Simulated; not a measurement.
**Lattice dynamics of CuCl (P6_3mc)**

Wanted: phonon frequencies of CuCl (P6_3mc) and what follows from them.

Program: an electronic-structure code. Level of theory: DFT PBEsol, scalar-relativistic, plane waves, PAW; PAW set soft_1. Results are calculated unless marked as measured.

Report form: the programs' logs are mostly left out.

## Step 1: Set-up

Symmetry: P6_3mc, No. 186, hexagonal system. Conventional cell: a = 3.910 Å, b = 3.910 Å, c = 6.420 Å, α = 90.00°, β = 90.00°, γ = 120.00°. Nearest to Cu lie 4 Cl at 2.38 to 2.47 Å. Nearest to Cl lie 4 Cu at 2.38 to 2.47 Å. Farther neighbours and most contacts between anions are not listed.

## Step 2: Bringing the structure to rest

Harmonic phonons are second derivatives at a point where the forces vanish, and they are wanted at zero stress, so atoms and cell are relaxed first.

input.yaml

```yaml
crystal:
  lattice:
    - [3.91, 0.0, 0.0]
    - [-1.955, 3.3861593288, 0.0]
    - [0.0, 0.0, 6.42]
  atoms:
    - { symbol: Cu, position: [0.3333333333, 0.6666666667, 0.0] }
    - { symbol: Cu, position: [0.6666666667, 0.3333333333, 0.5] }
    - { symbol: Cl, position: [0.3333333333, 0.6666666667, 0.385] }
    - { symbol: Cl, position: [0.6666666667, 0.3333333333, 0.885] }
kpoints:
  mp_grid: { grid: [12, 12, 6] }
hamiltonian:
  xc: pbesol
  pseudopotentials: { kind: paw, paw: { folder: soft_1 }, xc_functional: pbe }
scf:
  occupations: { method: gaussian, width: 0.02 }
output:
  forces: true
  stress: true
  eigenvalues: true
relax:
  adjacent_minimum: "off"
  f_tol: 0.005
  max_steps: 80
  cell: { stress_tol: 0.05 }
```

Command:

```
dft run input.yaml --threads 4 --pin off --max-ram 10240MiB --backend cpu --events-out ev --progress --plain --runs-dir out
```

It took 47 s on 4 threads of Arm Neoverse V1, shared host; peak memory 0.48 GiB.

Step by step:

| step | energy less that of the first step (eV) | largest force component (eV/Å) | pressure (GPa) | volume (Å³) |
| --- | --- | --- | --- | --- |
| 1 | 0.0000 | 0.0257 | -5.92 | 85.00 |
| 2 | -0.1593 | 0.0697 | -3.84 | 79.98 |
| 3 | -0.2285 | 0.0223 | 2.14 | 71.85 |
| 4 | -0.2485 | 0.0030 | -0.12 | 74.20 |
| 5 | -0.2489 | 0.0023 | -0.02 | 74.05 |
| 6* | -0.2425 | 0.0025 | -0.06 | 74.05 |
| 7 | -0.2426 | 0.0003 | 0.00 | 73.97 |
| 8* | -0.2426 | 0.0003 | 0.00 | 73.97 |

Relaxation steps marked * repeat the geometry before them on a plane-wave basis chosen anew for their cell, so energy and pressure can jump there.

The run keeps the 12 symmetry operations that it works with, so distortions that break them were not tested.

| conventional cell, symmetrised | before | after | change |
| --- | --- | --- | --- |
| a (Å) | 3.910 | 3.717 | -4.9 % |
| b (Å) | 3.910 | 3.717 | -4.9 % |
| c (Å) | 6.420 | 6.183 | -3.7 % |
| volume (Å³/atom) | 21.25 | 18.49 | -13.0 % |

The atoms that moved most (Å, as changes of fractional coordinates times the final cell):

| atom | dx | dy | dz | length |
| --- | --- | --- | --- | --- |
| Cl3 | 0.000 | 0.000 | -0.054 | 0.054 |
| Cu2 | 0.000 | 0.000 | 0.054 | 0.054 |
| Cu1 | 0.000 | 0.000 | 0.054 | 0.054 |
| Cl4 | 0.000 | 0.000 | -0.054 | 0.054 |

Final coordinates:

```cif
data_structure
_symmetry_space_group_name_H-M 'P 1'
_symmetry_Int_Tables_number 1
_cell_length_a 3.7168
_cell_length_b 3.7168
_cell_length_c 6.1833
_cell_angle_alpha 90.000
_cell_angle_beta 90.000
_cell_angle_gamma 120.000
_cell_volume 73.97
loop_
_atom_site_label
_atom_site_type_symbol
_atom_site_fract_x
_atom_site_fract_y
_atom_site_fract_z
_atom_site_occupancy
Cu1 Cu 0.33333 0.66667 0.00869 1
Cu2 Cu 0.66667 0.33333 0.50869 1
Cl3 Cl 0.33333 0.66667 0.37631 1
Cl4 Cl 0.66667 0.33333 0.87631 1
```

Numbers from this step:

| Property | Result |
| --- | --- |
| pressure | -0.001063 GPa |
| gap on the k-mesh | 0.5967 eV |
| volume per atom | 18.49 Å³ |
| direct gap on mesh | 0.5967 eV |

In this step the volume went from 21.25 to 18.49 Å³/atom.

## Step 3: Bringing the structure to rest

The relaxation is repeated from its end on the same settings, as a check that it has come to rest.

input.yaml, the sections that differ from step 2:

```yaml
crystal:
  lattice:
    - [3.716761596, 0.0, 0.0]
    - [-1.858380798, 3.2188099619, 0.0]
    - [0.0, 0.0, 6.1833216821]
  atoms:
    - { symbol: Cu, position: [0.3333333333, 0.6666666667, 0.0086890026] }
    - { symbol: Cu, position: [0.6666666667, 0.3333333333, 0.5086890026] }
    - { symbol: Cl, position: [0.3333333333, 0.6666666667, 0.3763109974] }
    - { symbol: Cl, position: [0.6666666667, 0.3333333333, 0.8763109974] }
output:
  forces: true
  stress: true
  eigenvalues: true
  write_density: true
  write_potential: true
  elf: true
  volumetric_format: npy
# kpoints, hamiltonian, scf, relax: as in step 2
```

Run time: 13 s. Hardware: 4 threads; peak memory 0.45 GiB; 50 s of CPU time.

Little changed from the start: no atom moved by 0.005 Å and no cell edge by 0.1 %.

Numbers from this step:

- pressure: -0.001058 GPa

In this step the volume went from 18.49 to 18.49 Å³/atom.

## Step 4: Tight relaxation

Phonons need a cell at rest on their own settings, so the relaxation is repeated with tight tolerances on forces and stress on the k mesh and occupations of the first response run.

input.yaml, the sections that differ from step 3:

```yaml
scf:
  occupations: { method: fixed }
output:
  forces: true
  stress: true
  eigenvalues: true
relax:
  adjacent_minimum: "off"
  f_tol: 0.001
  max_steps: 60
  cell: { stress_tol: 0.01 }
# crystal, kpoints, hamiltonian: as in step 3
```

Elapsed: 13 s, on 4 threads; peak memory 0.44 GiB; 51 s of CPU time.

Little changed from the start: no atom moved by 0.005 Å and no cell edge by 0.1 %.

This step gave:

```
pressure : -0.001074 GPa
```

The largest force component left is 0.27 meV/Å and the pressure is -0.001 GPa, within the tolerances set. The cell now holds 18.49 Å³/atom.

## Step 5: Linear response at the zone centre

The zone centre comes first: it holds the modes that light can see, as far as symmetry allows. The response to a homogeneous field gives the Born charges and the dielectric tensor, and its change with displacement the Raman tensors.

input.yaml: that of step 4 with these lines changed.

```diff
@@ -18,9 +18,7 @@
 output:
-  forces: true
-  stress: true
   eigenvalues: true
-relax:
-  adjacent_minimum: "off"
-  f_tol: 0.001
-  max_steps: 60
-  cell: { stress_tol: 0.01 }
+phonons:
+  method: dfpt
+  dielectric: true
+  rigid_motions: translations
+  raman: true
```

It took 19 min on 4 threads; peak memory 3 GiB; 74 min of CPU time.

Numbers from this step:

* sum-rule residual before enforcement: 1.01e-4 eV/Å²
* miss of the charge sum rule: 0.001017 e
* estimated error of the dielectric tensor: 0.01885
* estimated error of the Born charges: 0.02075 e
* point group: 6mm
* highest optical mode at the zone centre (no LO-TO term): 274.3 cm⁻¹
* lowest optical zone-centre mode: 36.46 cm⁻¹
* mean high-frequency dielectric constant: 5.453
* largest Born charge (third of the trace): 1.023 e
* mean static dielectric constant: 7.503
* top of the zone-centre spectrum with the field: 274.3 cm⁻¹

Without the LO-TO term. Patterns of degenerate modes are one choice out of their space. Modes at Γ, with each element's share of the kinetic energy:

| mode | frequency (cm⁻¹) | symmetry | Cu % | Cl % |
| --- | --- | --- | --- | --- |
| 1 | 0.0 | acoustic | 64 | 36 |
| 2 | 0.0 | acoustic | 64 | 36 |
| 3 | 0.0 | acoustic | 64 | 36 |
| 4 | 36.5 | E2 | 77 | 23 |
| 5 | 36.5 | E2 | 77 | 23 |
| 6 | 120.6 | B1 | 95 | 5 |
| 7 | 167.3 | E1 | 36 | 64 |
| 8 | 167.3 | E1 | 36 | 64 |
| 9 | 184.6 | A1 | 36 | 64 |
| 10 | 196.6 | E2 | 23 | 77 |
| 11 | 196.6 | E2 | 23 | 77 |
| 12 | 274.3 | B1 | 5 | 95 |

Displacements in mode 4 (36.5 cm⁻¹), the largest set to 1:
```
Cu1  0.67 -1.00  0.00
Cu2 -0.67  1.00  0.00
Cl3 -0.49  0.74  0.00
Cl4  0.49 -0.74  0.00
```

Displacements in mode 12 (274.3 cm⁻¹), the largest set to 1:
```
Cu1  0.00  0.00 -0.18
Cu2  0.00  0.00  0.18
Cl3  0.00  0.00  1.00
Cl4  0.00  0.00 -1.00
```

Optical modes at the zone centre, without and with the macroscopic field of the longitudinal modes; each column is sorted by frequency, so a row need not hold one and the same mode. Modes with and without the field, by row:

| rank among optical modes | no field (cm⁻¹) | q along (1, 0, 0) (cm⁻¹) | q along (0, 0, 1) (cm⁻¹) |
| --- | --- | --- | --- |
| 1 | 36.5 | 36.5 | 36.5 |
| 2 | 36.5 | 36.5 | 36.5 |
| 3 | 120.6 | 120.6 | 120.6 |
| 4 | 167.3 | 167.3 | 167.3 |
| 5 | 167.3 | 184.6 | 167.3 |
| 6 | 184.6 | 196.6 | 196.6 |
| 7 | 196.6 | 196.6 | 196.6 |
| 8 | 196.6 | 197.5 | 213.8 |
| 9 | 274.3 | 274.3 | 274.3 |

Born charge (rows field, columns displacement) (e), principal values of the symmetric part by kind of site:

| atom | atoms with these values | low | middle | high | mean |
| --- | --- | --- | --- | --- | --- |
| Cu1 | 2 | 1.00 | 1.00 | 1.06 | 1.02 |
| Cl3 | 2 | -1.06 | -1.00 | -1.00 | -1.02 |

In full for Cl3:

```
-1.00  0.00  0.00
 0.00 -1.00  0.00
 0.00  0.00 -1.06
```

High-frequency dielectric tensor:

```
5.36 0.00 0.00
0.00 5.36 0.00
0.00 0.00 5.65
```

Static dielectric tensor (ions relaxed, fixed cell):

```
7.47 0.00 0.00
0.00 7.47 0.00
0.00 0.00 7.58
```

Transverse modes. Infrared lines, with heights relative to the strongest:

| position (cm⁻¹) | label | relative intensity |
| --- | --- | --- |
| 36 | E2 | 0.0 |
| 121 | B1 | 0.0 |
| 167 | E1 | 100 |
| 185 | A1 | 56 |
| 197 | E2 | 0.0 |
| 274 | B1 | 0.0 |

Activity x (w_L - w)^4 (n + 1)/w, 532 nm, 300 K; the tensors are static ones, while 532 nm light lies above the computed direct gap, where resonance would change the heights; modes without the macroscopic field alone. Lines of the Raman spectrum (strongest = 100):

| position (cm⁻¹) | label | relative intensity |
| --- | --- | --- |
| 36 | E2 | 100 |
| 121 | B1 | 0.0 |
| 167 | E1 | 75 |
| 185 | A1 | 45 |
| 197 | E2 | 82 |
| 274 | B1 | 0.0 |

Static second-order susceptibility (pm/V), twice the coefficient d of second-harmonic generation. Second order susceptibility, by row:

| field along | xx | yy | zz | yz | xz | xy |
| --- | --- | --- | --- | --- | --- | --- |
| x | 0 | 0 | 0 | 0 | 132 | 0 |
| y | 0 | 0 | 0 | 132 | 0 | 0 |
| z | 132 | 132 | -180.8 | 0 | 0 | 0 |

Before it was imposed, the acoustic sum rule was missed by 1.0e-4 eV/Å² and the charge sum rule by 0.0010 e. Small misses are needed for a sound result but don't prove that mesh and cutoff are converged. The lowest optical mode is real, 36.5 cm⁻¹.

The log warns of the k mesh: “the force constants stand on the 12×12×6 k-mesh, whose period is 12.48 times the interband length at k = (0.0000, 0.0000, 0.0000), direct gap 0.597 eV, under 14: take them and everything formed from them as unconverged”.

## Step 6: The dispersion

Stability and thermal properties need the whole zone. Linear response on a 2×2×2 q mesh gives force constants as far as a supercell of that size would, and the tensors from the zone-centre run are typed in so that the long-range dipole term is interpolated apart.

input.yaml, the sections that differ from step 5:

```yaml
phonons:
  method: dfpt
  qmesh: [2, 2, 2]
  temperatures: { t_max: 1000, t_step: 50 }
  qpath:
    path:
      - [[0.0, 0.0, 0.0], [0.5, 0.0, 0.0], [0.33333333, 0.33333333, 0.0], [0.0, 0.0, 0.0], [0.0, 0.0, 0.5], [0.5, 0.0, 0.5], [0.33333333, 0.33333333, 0.5], [0.0, 0.0, 0.5]]
      - [[0.5, 0.0, 0.5], [0.5, 0.0, 0.0]]
      - [[0.33333333, 0.33333333, 0.5], [0.33333333, 0.33333333, 0.0]]
    npoints: 10
  non_analytic_term:
    high_frequency_dielectric_tensor: [[5.3564, 0.0, 0.0], [0.0, 5.3564, 0.0], [0.0, 0.0, 5.6475]]
    born_effective_charges:
      - { species: Cu, tensor: [[1.0048, 0.0, 0.0], [0.0, 1.0048, 0.0], [0.0, 0.0, 1.0602]] }
      - { species: Cu, tensor: [[1.0048, 0.0, 0.0], [0.0, 1.0048, 0.0], [0.0, 0.0, 1.0602]] }
      - { species: Cl, tensor: [[-1.0048, 0.0, 0.0], [0.0, -1.0048, 0.0], [0.0, 0.0, -1.0602]] }
      - { species: Cl, tensor: [[-1.0048, 0.0, 0.0], [0.0, -1.0048, 0.0], [0.0, 0.0, -1.0602]] }
    source: "zone-centre run at this cell"
# crystal, kpoints, hamiltonian, scf, output: as in step 5
```

It took 5.4 min on 4 threads; peak memory 1.5 GiB.

Numbers from this step:

```
sum-rule residual before enforcement                    : 1.98e-5 eV/Å²
lowest frequency on the path                            : 0 cm⁻¹
highest frequency on the path or at a solved wavevector : 274.3 cm⁻¹
lowest mode on the q mesh (acoustic modes at Γ apart)   : 30.98 cm⁻¹
```

Frequencies (cm⁻¹) solved at each irreducible wavevector; negative means imaginary. Frequencies by wavevector, by row:

| q in reciprocal lattice units | star | mode 1 | mode 2 | mode 3 | mode 4 | mode 10 | mode 11 | mode 12 |
| --- | --- | --- | --- | --- | --- | --- | --- | --- |
| 0 0 0 | 1 | 0 | 0 | 0 | 36.5 | 196.6 | 196.6 | 274.3 |
| 0 0 -0.5 | 1 | 31 | 31 | 31 | 31 | 182.6 | 243.2 | 243.2 |
| 0 -0.5 0 | 3 | 32.8 | 44.5 | 47.4 | 54.4 | 249.1 | 249.2 | 262.8 |
| 0 -0.5 -0.5 | 3 | 41.9 | 41.9 | 43.3 | 43.3 | 231.4 | 259.8 | 259.8 |

Interpolated from a 2×2×2 q mesh, rough between the solved points, with the LO-TO term (at Γ the limit along the path; where Γ stands inside the path, tables give the limit on arrival). Phonon branches along the path, in cm⁻¹:

| point | branch 1 | branch 2 | branch 3 | branch 4 | branch 9 | branch 10 | branch 11 | branch 12 |
| --- | --- | --- | --- | --- | --- | --- | --- | --- |
| Γ | 0 | 0 | 0 | 36 | 197 | 197 | 198 | 274 |
| halfway | 25 | 27 | 41 | 64 | 214 | 221 | 229 | 267 |
| M | 33 | 44 | 47 | 54 | 230 | 249 | 249 | 263 |
| halfway | 44 | 44 | 52 | 63 | 233 | 245 | 249 | 260 |
| K | 42 | 42 | 63 | 70 | 234 | 242 | 242 | 258 |
| halfway | 30 | 39 | 53 | 58 | 215 | 230 | 232 | 265 |
| Γ | 0 | 0 | 0 | 36 | 197 | 197 | 198 | 274 |
| halfway | 19 | 19 | 36 | 36 | 193 | 193 | 222 | 265 |
| A | 31 | 31 | 31 | 31 | 183 | 183 | 243 | 243 |
| halfway | 38 | 38 | 51 | 51 | 217 | 217 | 243 | 243 |
| L | 42 | 42 | 43 | 43 | 231 | 231 | 260 | 260 |
| halfway | 36 | 36 | 59 | 59 | 234 | 234 | 256 | 256 |
| H | 33 | 33 | 69 | 69 | 244 | 244 | 248 | 248 |
| halfway | 43 | 43 | 51 | 51 | 222 | 222 | 244 | 244 |
| A | 31 | 31 | 31 | 31 | 183 | 183 | 243 | 243 |
| jump to L | 42 | 42 | 43 | 43 | 231 | 231 | 260 | 260 |
| halfway | 36 | 44 | 44 | 50 | 226 | 242 | 253 | 264 |
| M | 33 | 44 | 47 | 54 | 230 | 249 | 249 | 263 |
| jump to H | 33 | 33 | 69 | 69 | 244 | 244 | 248 | 248 |
| halfway | 38 | 38 | 66 | 70 | 234 | 246 | 246 | 254 |
| K | 42 | 42 | 63 | 70 | 234 | 242 | 242 | 258 |

Tetrahedra on a 20×20×10 mesh, mean over bins of 5 cm-1. Interpolated from a 2×2×2 q mesh, rough between the solved points. The phonon density of states by wavenumber; read off at these points:

wavenumber (cm⁻¹), phonon density of states (1/cm⁻¹/cell) and a bar:
```
        2      0.000 
       12      0.004 #
       22      0.016 ###
       32      0.084 #################
       38      0.151 ##############################
       48      0.100 ####################
       58      0.092 ##################
       68      0.026 #####
       78      0.005 #
       88      0.009 ##
       98      0.017 ###
      102      0.026 #####
      112      0.076 ###############
      118      0.097 ###################
      122      0.082 ################
      132      0.000 
      142      0.000 
      152      0.000 
      162      0.000 
      172      0.006 #
      178      0.011 ##
      188      0.023 #####
      198      0.049 ##########
      208      0.068 ##############
      218      0.087 #################
      228      0.114 #######################
      238      0.070 ##############
      242      0.074 ###############
      248      0.086 #################
      252      0.074 ###############
      262      0.053 ###########
      272      0.005 #
```

(Part 1 of 2 ends here.)

[Logs are printed without paths, hosts, clocks, repeated set-up lines and the standing remarks that a program may print on its own settings, such as how far it seeks lower states.]

[Hosts, paths, dates, database ids (printed as entryN), source tags and the programs' standing remarks are cut or masked in the printed files.]
